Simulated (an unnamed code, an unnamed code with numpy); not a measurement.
# TlBr: doping and the phonons

Does heavy doping soften TlBr?

Main program and level: unnamed code; DFT PBE, scalar-relativistic, plane waves, PAW.

This is a report of a sequence of runs, with most program output left out.

## 1. The structure

It takes space group Pm-3m (No. 221, cubic). The conventional cell has a = 3.980 Å, b = 3.980 Å, c = 3.980 Å, α = 90.00°, β = 90.00°, γ = 90.00°. Tl has 8 Br at 3.45 Å nearest. Nearest to Br lie 8 Tl at 3.45 Å. Farther neighbours and most contacts between anions are not listed.

## 2. The cell as tabulated

The cell keeps its given size, so that the results do not carry the functional's error in volume. Symmetry or small forces leave the ions in place.

Input file input.yaml:

```yaml
crystal:
  lattice:
    - [3.98, 0.0, 0.0]
    - [0.0, 3.98, 0.0]
    - [0.0, 0.0, 3.98]
  atoms:
    - { symbol: Tl, position: [0.0, 0.0, 0.0] }
    - { symbol: Br, position: [0.5, 0.5, 0.5] }
kpoints:
  mp_grid: { grid: [8, 8, 8] }
hamiltonian:
  xc: pbe
scf:
  occupations: { method: gaussian, width: 0.02 }
output:
  forces: true
  stress: true
  eigenvalues: true
  populations: true
```

Command:

```bash
dft run input.yaml --threads 4 --pin off --max-ram 8192MiB --backend cpu --events-out ev --progress --plain --runs-dir out
```

It took 0.68 s on 4 threads of Arm Neoverse V2, shared host; peak memory 0.33 GiB; 2.2 s of CPU time.

Numbers from this step:

```yaml
free_energy: -14228.9940 eV
pressure: 1.229 GPa
energy_per_atom: -7114.4970 eV
volume_per_atom: 31.52 Å³
vbm_k: 0, 0, -0.5
cbm_k: 0, 0, -0.5
gap_on_the_ground_state_mesh: 1.856 eV
direct_gap_on_the_ground_state_mesh: 1.856 eV
```

At this level the gap is 1.86 eV on the k-mesh of the self-consistent run, which can miss the band edges.

## 3. Self-consistent run, charge -0.2 e/cell

input.yaml, the sections that differ from step 2:

```yaml
total_charge: -0.2
scf:
  occupations: { method: fermi_dirac, width: 0.1 }
  n_extra_bands: 8
# crystal, kpoints, hamiltonian, output: as in step 2
```

The job ended after 0.85 s (4 threads; peak memory 0.33 GiB; 2.6 s of CPU time).

This step gave:

```yaml
free_energy: -14227.4937 eV
energy_at_zero_smearing: -14227.4837 eV
smearing_term_ts: 0.02004 eV
energy_per_atom: -7113.7418 eV
```

## 4. Phonons, charge -0.2 e/cell

The force constants come from the linear response of the density to a displacement.

input.yaml, the sections that differ from step 3:

```yaml
output:
  eigenvalues: true
phonons:
  method: dfpt
  qmesh: [2, 2, 2]
  temperatures: { t_max: 1000, t_step: 50 }
  qpath:
    path:
      - [[0.0, 0.0, 0.0], [0.0, 0.5, 0.0], [0.5, 0.5, 0.0], [0.0, 0.0, 0.0], [0.5, 0.5, 0.5], [0.0, 0.5, 0.0]]
      - [[0.5, 0.5, 0.5], [0.5, 0.5, 0.0]]
    npoints: 10
# crystal, total_charge, kpoints, hamiltonian, scf: as in step 3
```

Wall time 22 s (4 threads); peak memory 0.6 GiB.

Numbers from this step:

* Γ frequencies: 0, 0, 0, 50.27, 50.27, 50.27 cm⁻¹ (negative: imaginary), no LO-TO term
* lowest on path: 0 cm⁻¹
* zero point energy: 0.01982 eV/cell
* point group: m-3m
* unstable on mesh: no
* share imaginary: 0
* highest frequency: 96 cm⁻¹
* mean frequency: 53.3 cm⁻¹
* Debye temperature moment2: 107 K, from the second moment of the spectrum
* log mean frequency: 48.4 cm⁻¹

No LO-TO term. The phonon branches at the labelled points (cm⁻¹):

| point | branch 1 | branch 2 | branch 3 | branch 4 | branch 5 | branch 6 |
| --- | --- | --- | --- | --- | --- | --- |
| Γ | 0 | 0 | 0 | 50 | 50 | 50 |
| halfway | 20 | 20 | 45 | 55 | 55 | 76 |
| X | 24 | 24 | 62 | 62 | 62 | 96 |
| halfway | 23 | 31 | 48 | 58 | 72 | 88 |
| M | 21 | 35 | 35 | 54 | 80 | 80 |
| halfway | 22 | 36 | 41 | 57 | 72 | 75 |
| Γ | 0 | 0 | 0 | 50 | 50 | 50 |
| halfway | 35 | 35 | 36 | 73 | 74 | 74 |
| R | 42 | 42 | 42 | 91 | 91 | 91 |
| halfway | 31 | 33 | 44 | 72 | 74 | 87 |
| X | 24 | 24 | 62 | 62 | 62 | 96 |
| jump to R | 42 | 42 | 42 | 91 | 91 | 91 |
| halfway | 33 | 39 | 39 | 75 | 86 | 86 |
| M | 21 | 35 | 35 | 54 | 80 | 80 |

The phonon density of states has structure finer than the step of the table below, so its rows give means over 5 cm⁻¹, whole bins alone (the curve runs from 0.5 to 96.5 cm⁻¹). Peaks (cm⁻¹: height): 24.5: 0.148, 36.5: 0.142, 40.5: 0.156, 60.5: 0.106, 81.5: 0.113.

Tetrahedra on 16 16 16, mean over bins of 1 cm⁻¹. Phonon density of states against wavenumber; means over each step:

wavenumber (cm⁻¹), phonon density of states (1/cm⁻¹/cell) and a bar:
```
        5      0.000 
       10      0.002 
       15      0.007 ##
       20      0.040 #########
       25      0.127 ##############################
       30      0.094 ######################
       35      0.120 ############################
       40      0.122 #############################
       45      0.048 ###########
       50      0.029 #######
       55      0.054 #############
       60      0.102 ########################
       65      0.073 #################
       70      0.068 ################
       75      0.075 ##################
       80      0.099 #######################
       85      0.100 ########################
       90      0.034 ########
```

## 5. Ground state, charge -0.08 e/cell

input.yaml, the sections that differ from step 4:

```yaml
total_charge: -0.08
output:
  forces: true
  stress: true
  eigenvalues: true
  populations: true
# crystal, kpoints, hamiltonian, scf: as in step 4
# phonons: removed
```

Run time: 0.84 s. Hardware: 4 threads; peak memory 0.34 GiB; 2.5 s of CPU time.

## 6. Phonons, charge -0.08 e/cell

input.yaml, the sections that differ from step 5:

```yaml
output:
  eigenvalues: true
phonons:
  method: dfpt
  qmesh: [2, 2, 2]
  temperatures: { t_max: 1000, t_step: 50 }
  qpath:
    path:
      - [[0.0, 0.0, 0.0], [0.0, 0.5, 0.0], [0.5, 0.5, 0.0], [0.0, 0.0, 0.0], [0.5, 0.5, 0.5], [0.0, 0.5, 0.0]]
      - [[0.5, 0.5, 0.5], [0.5, 0.5, 0.0]]
    npoints: 10
# crystal, total_charge, kpoints, hamiltonian, scf: as in step 5
```

Run time: 22 s. Hardware: 4 threads; peak memory 0.6 GiB.

No LO-TO term. The phonon branches at the labelled points (cm⁻¹):

| point | branch 1 | branch 2 | branch 3 | branch 4 | branch 5 | branch 6 |
| --- | --- | --- | --- | --- | --- | --- |
| Γ | 0 | 0 | 0 | 44 | 44 | 44 |
| halfway | 18 | 18 | 47 | 50 | 50 | 77 |
| X | 21 | 21 | 58 | 58 | 64 | 102 |
| halfway | 19 | 32 | 50 | 51 | 67 | 88 |
| M | 16 | 37 | 37 | 43 | 73 | 73 |
| halfway | 18 | 38 | 41 | 50 | 71 | 73 |
| Γ | 0 | 0 | 0 | 44 | 44 | 44 |
| halfway | 35 | 35 | 36 | 70 | 70 | 70 |
| R | 42 | 42 | 42 | 90 | 90 | 90 |
| halfway | 31 | 32 | 45 | 67 | 69 | 85 |
| X | 21 | 21 | 58 | 58 | 64 | 102 |
| jump to R | 42 | 42 | 42 | 90 | 90 | 90 |
| halfway | 32 | 40 | 40 | 70 | 81 | 81 |
| M | 16 | 37 | 37 | 43 | 73 | 73 |

For the highest frequency, step 4 gave 96 cm⁻¹; this run, with charge -0.08 e/cell, gives 102 cm⁻¹ (+6 %).

## 7. Ground state, charge -0.02 e/cell

input.yaml, the sections that differ from step 6:

```yaml
total_charge: -0.02
output:
  forces: true
  stress: true
  eigenvalues: true
  populations: true
# crystal, kpoints, hamiltonian, scf: as in step 6
# phonons: removed
```

The job ended after 0.82 s (4 threads; peak memory 0.34 GiB).

## 8. Phonons, charge -0.02 e/cell

input.yaml, the sections that differ from step 7:

```yaml
output:
  eigenvalues: true
phonons:
  method: dfpt
  qmesh: [2, 2, 2]
  temperatures: { t_max: 1000, t_step: 50 }
  qpath:
    path:
      - [[0.0, 0.0, 0.0], [0.0, 0.5, 0.0], [0.5, 0.5, 0.0], [0.0, 0.0, 0.0], [0.5, 0.5, 0.5], [0.0, 0.5, 0.0]]
      - [[0.5, 0.5, 0.5], [0.5, 0.5, 0.0]]
    npoints: 10
# crystal, total_charge, kpoints, hamiltonian, scf: as in step 7
```

Elapsed: 21 s, on 4 threads; peak memory 0.6 GiB.

## 9. Self-consistent run, charge 0 e/cell

The geometry of step 2 again, with the occupations, the smearing width and the band count changed.

input.yaml, the sections that differ from step 8:

```yaml
output:
  forces: true
  stress: true
  eigenvalues: true
  populations: true
# crystal, kpoints, hamiltonian, scf: as in step 8
# total_charge: removed
# phonons: removed
```

Run time: 0.79 s. Hardware: 4 threads; peak memory 0.33 GiB.

Against step 2 (now occupations Fermi-Dirac, smearing width 0.1 eV and charge 0 e/cell), the free energy stays within 0.05 meV an atom and the gap on the ground-state mesh stays at 1.86 eV.

## 10. Phonons, charge 0 e/cell

input.yaml, the sections that differ from step 9:

```yaml
output:
  eigenvalues: true
phonons:
  method: dfpt
  qmesh: [2, 2, 2]
  temperatures: { t_max: 1000, t_step: 50 }
  qpath:
    path:
      - [[0.0, 0.0, 0.0], [0.0, 0.5, 0.0], [0.5, 0.5, 0.0], [0.0, 0.0, 0.0], [0.5, 0.5, 0.5], [0.0, 0.5, 0.0]]
      - [[0.5, 0.5, 0.5], [0.5, 0.5, 0.0]]
    npoints: 10
# crystal, kpoints, hamiltonian, scf: as in step 9
```

Wall time 29 s (4 threads); peak memory 0.6 GiB; 1.8 min of CPU time.

LO-TO term included. Phonon branches along the path, in cm⁻¹:

| point | branch 1 | branch 2 | branch 3 | branch 4 | branch 5 | branch 6 |
| --- | --- | --- | --- | --- | --- | --- |
| Γ | 0 | 0 | 0 | 37 | 37 | 107 |
| halfway | 16 | 16 | 45 | 45 | 45 | 107 |
| X | 19 | 19 | 54 | 54 | 65 | 106 |
| halfway | 16 | 33 | 47 | 53 | 62 | 87 |
| M | 13 | 39 | 39 | 39 | 67 | 67 |
| halfway | 16 | 32 | 46 | 46 | 63 | 92 |
| Γ | 0 | 0 | 0 | 37 | 37 | 107 |
| halfway | 30 | 30 | 45 | 62 | 62 | 84 |
| R | 41 | 41 | 41 | 89 | 89 | 89 |
| halfway | 29 | 34 | 47 | 61 | 69 | 82 |
| X | 19 | 19 | 54 | 54 | 65 | 106 |
| jump to R | 41 | 41 | 41 | 89 | 89 | 89 |
| halfway | 31 | 40 | 40 | 69 | 78 | 78 |
| M | 13 | 39 | 39 | 39 | 67 | 67 |

Between step 4 and this run (charge 0 e/cell) the value for the highest frequency moves from 96 cm⁻¹ to 107 cm⁻¹ (+11 %).

## 11. Ground state, charge 0.02 e/cell

input.yaml, the sections that differ from step 10:

```yaml
total_charge: 0.02
output:
  forces: true
  stress: true
  eigenvalues: true
  populations: true
# crystal, kpoints, hamiltonian, scf: as in step 10
# phonons: removed
```

Run time: 0.78 s. Hardware: 4 threads; peak memory 0.34 GiB; 2.3 s of CPU time.

## 12. Phonons, charge 0.02 e/cell

input.yaml, the sections that differ from step 11:

```yaml
output:
  eigenvalues: true
phonons:
  method: dfpt
  qmesh: [2, 2, 2]
  temperatures: { t_max: 1000, t_step: 50 }
  qpath:
    path:
      - [[0.0, 0.0, 0.0], [0.0, 0.5, 0.0], [0.5, 0.5, 0.0], [0.0, 0.0, 0.0], [0.5, 0.5, 0.5], [0.0, 0.5, 0.0]]
      - [[0.5, 0.5, 0.5], [0.5, 0.5, 0.0]]
    npoints: 10
# crystal, total_charge, kpoints, hamiltonian, scf: as in step 11
```

Wall time 20 s (4 threads); peak memory 0.58 GiB; 77 s of CPU time.

## 13. Ground state, charge 0.08 e/cell

input.yaml, the sections that differ from step 12:

```yaml
total_charge: 0.08
output:
  forces: true
  stress: true
  eigenvalues: true
  populations: true
# crystal, kpoints, hamiltonian, scf: as in step 12
# phonons: removed
```

Elapsed: 0.79 s, on 4 threads; peak memory 0.34 GiB.

## 14. Phonons, charge 0.08 e/cell

input.yaml, the sections that differ from step 13:

```yaml
output:
  eigenvalues: true
phonons:
  method: dfpt
  qmesh: [2, 2, 2]
  temperatures: { t_max: 1000, t_step: 50 }
  qpath:
    path:
      - [[0.0, 0.0, 0.0], [0.0, 0.5, 0.0], [0.5, 0.5, 0.0], [0.0, 0.0, 0.0], [0.5, 0.5, 0.5], [0.0, 0.5, 0.0]]
      - [[0.5, 0.5, 0.5], [0.5, 0.5, 0.0]]
    npoints: 10
# crystal, total_charge, kpoints, hamiltonian, scf: as in step 13
```

The job ended after 20 s (4 threads; peak memory 0.58 GiB; 77 s of CPU time).

## 15. Self-consistent run, charge 0.2 e/cell

input.yaml, the sections that differ from step 14:

```yaml
total_charge: 0.2
output:
  forces: true
  stress: true
  eigenvalues: true
  populations: true
# crystal, kpoints, hamiltonian, scf: as in step 14
# phonons: removed
```

It took 0.84 s on 4 threads; peak memory 0.34 GiB.

## 16. Phonons, charge 0.2 e/cell

input.yaml, the sections that differ from step 15:

```yaml
output:
  eigenvalues: true
phonons:
  method: dfpt
  qmesh: [2, 2, 2]
  temperatures: { t_max: 1000, t_step: 50 }
  qpath:
    path:
      - [[0.0, 0.0, 0.0], [0.0, 0.5, 0.0], [0.5, 0.5, 0.0], [0.0, 0.0, 0.0], [0.5, 0.5, 0.5], [0.0, 0.5, 0.0]]
      - [[0.5, 0.5, 0.5], [0.5, 0.5, 0.0]]
    npoints: 10
# crystal, total_charge, kpoints, hamiltonian, scf: as in step 15
```

Wall time 20 s (4 threads); peak memory 0.58 GiB; 77 s of CPU time.

No LO-TO term. Phonon branches along the path, in cm⁻¹:

| point | branch 1 | branch 2 | branch 3 | branch 4 | branch 5 | branch 6 |
| --- | --- | --- | --- | --- | --- | --- |
| Γ | 0 | 0 | 0 | 30 | 30 | 30 |
| halfway | 13 | 13 | 35 | 35 | 46 | 61 |
| X | 16 | 16 | 41 | 41 | 64 | 81 |
| halfway | 13 | 30 | 33 | 50 | 59 | 74 |
| M | 10 | 23 | 39 | 39 | 67 | 67 |
| halfway | 13 | 34 | 38 | 40 | 58 | 59 |
| Γ | 0 | 0 | 0 | 30 | 30 | 30 |
| halfway | 34 | 34 | 35 | 58 | 58 | 58 |
| R | 42 | 42 | 42 | 82 | 82 | 82 |
| halfway | 30 | 31 | 46 | 57 | 59 | 74 |
| X | 16 | 16 | 41 | 41 | 64 | 81 |
| jump to R | 42 | 42 | 42 | 82 | 82 | 82 |
| halfway | 30 | 41 | 41 | 60 | 74 | 74 |
| M | 10 | 23 | 39 | 39 | 67 | 67 |

For the highest frequency, step 4 gave 96 cm⁻¹; this run, with charge 0.2 e/cell, gives 81 cm⁻¹ (-16 %).

## 17. The series

This step: DFT PBE, scalar-relativistic, plane waves, PAW (unnamed code with numpy post-processing).

At the cell of the ground state; adiabatic phonons, no LO-TO term. Series, by row:

| cell charge x on a uniform background (positive: holes) (e/cell) | carriers (cm^-3) | pressure change (GPa) | gap between the band sets (eV) | Fermi level - valence top (eV) | largest force component (eV/Å) | highest Γ mode (cm⁻¹) | lowest optical Γ mode (cm⁻¹) | lowest mode off Γ (cm⁻¹) |
| --- | --- | --- | --- | --- | --- | --- | --- | --- |
| -0.2 | 3.17e21 | -0.337 | 1.816 | 2.607 | 0 | 50.3 | 50.3 | 20.7 |
| -0.08 | 1.27e21 | -0.156 | 1.839 | 2.387 | 0 | 43.5 | 43.5 | 16 |
| -0.02 | 3.17e20 | -0.04 | 1.852 | 2.097 | 0 | 39.8 | 39.8 | 14.9 |
| 0 | 0 | 0 | 1.855 | - | 0 | 36.9 | 36.9 | 13.1 |
| 0.02 | 3.17e20 | -0.056 | 1.869 | 0.0296 | 0 | 36.6 | 36.6 | 13 |
| 0.08 | 1.27e21 | -0.194 | 1.911 | -0.1402 | 0 | 34.9 | 34.9 | 12.3 |
| 0.2 | 3.17e21 | -0.48 | 1.995 | -0.2728 | 0 | 30.4 | 30.4 | 10 |

Table of frequency by cell charge x on a uniform background (positive: holes):

| cell charge x on a uniform background (positive: holes) (e/cell) | highest Γ mode (cm⁻¹) | lowest optical Γ mode (cm⁻¹) | lowest mode off Γ (cm⁻¹) |
| --- | --- | --- | --- |
| -0.200 | 50.3 | 50.3 | 20.7 |
| -0.080 | 43.5 | 43.5 | 16 |
| -0.020 | 39.8 | 39.8 | 14.9 |
| 0.000 | 36.9 | 36.9 | 13.1 |
| 0.020 | 36.6 | 36.6 | 13 |
| 0.080 | 34.9 | 34.9 | 12.3 |
| 0.200 | 30.4 | 30.4 | 10 |

## 18. Results

```
cell charge x on a uniform background (positive: holes) (e/cell), first and last : -0.2 and 0.2
pressure change (GPa), first and last                                            : -0.337 and -0.48
gap between the band sets (eV), first and last                                   : 1.816 and 1.995
Fermi level - valence top (eV), first and last                                   : 2.607 and -0.2728
highest Γ mode (cm⁻¹), first and last                                            : 50.3 and 30.4
lowest optical Γ mode (cm⁻¹), first and last                                     : 50.3 and 30.4
lowest mode off Γ (cm⁻¹), first and last                                         : 20.7 and 10
```

With electrons at 3.2e21 cm⁻³ the highest zone-centre frequency rises by 36.3 %. With holes at 3.2e21 cm⁻³ the highest zone-centre frequency falls by 17.6 %. The highest zone-centre frequency goes from 37 to 30 cm⁻¹ at the last point. The lowest frequency off the zone centre on the q-mesh goes from 13 to 10 cm⁻¹ at the last point. Frequencies are ranked by size, not followed by pattern, so where modes cross a single mode can soften far more than these figures show. The ions stay at the places of the neutral crystal. The added charge is neutralised by a uniform background, so no dopant atoms are present, and the pressure of such a cell depends on that convention. Spin–orbit coupling is left out, which can shift and split bands of the heavier elements.

[Launcher and loader lines and one remark on files are left out of these logs.]

[Logs are printed without paths, hosts, clocks, repeated set-up lines and the standing remarks that a program may print on its own settings, such as how far it seeks lower states.]

[Hosts, paths, dates, database ids (printed as entryN), source tags and the programs' standing remarks are cut or masked in the printed files.]
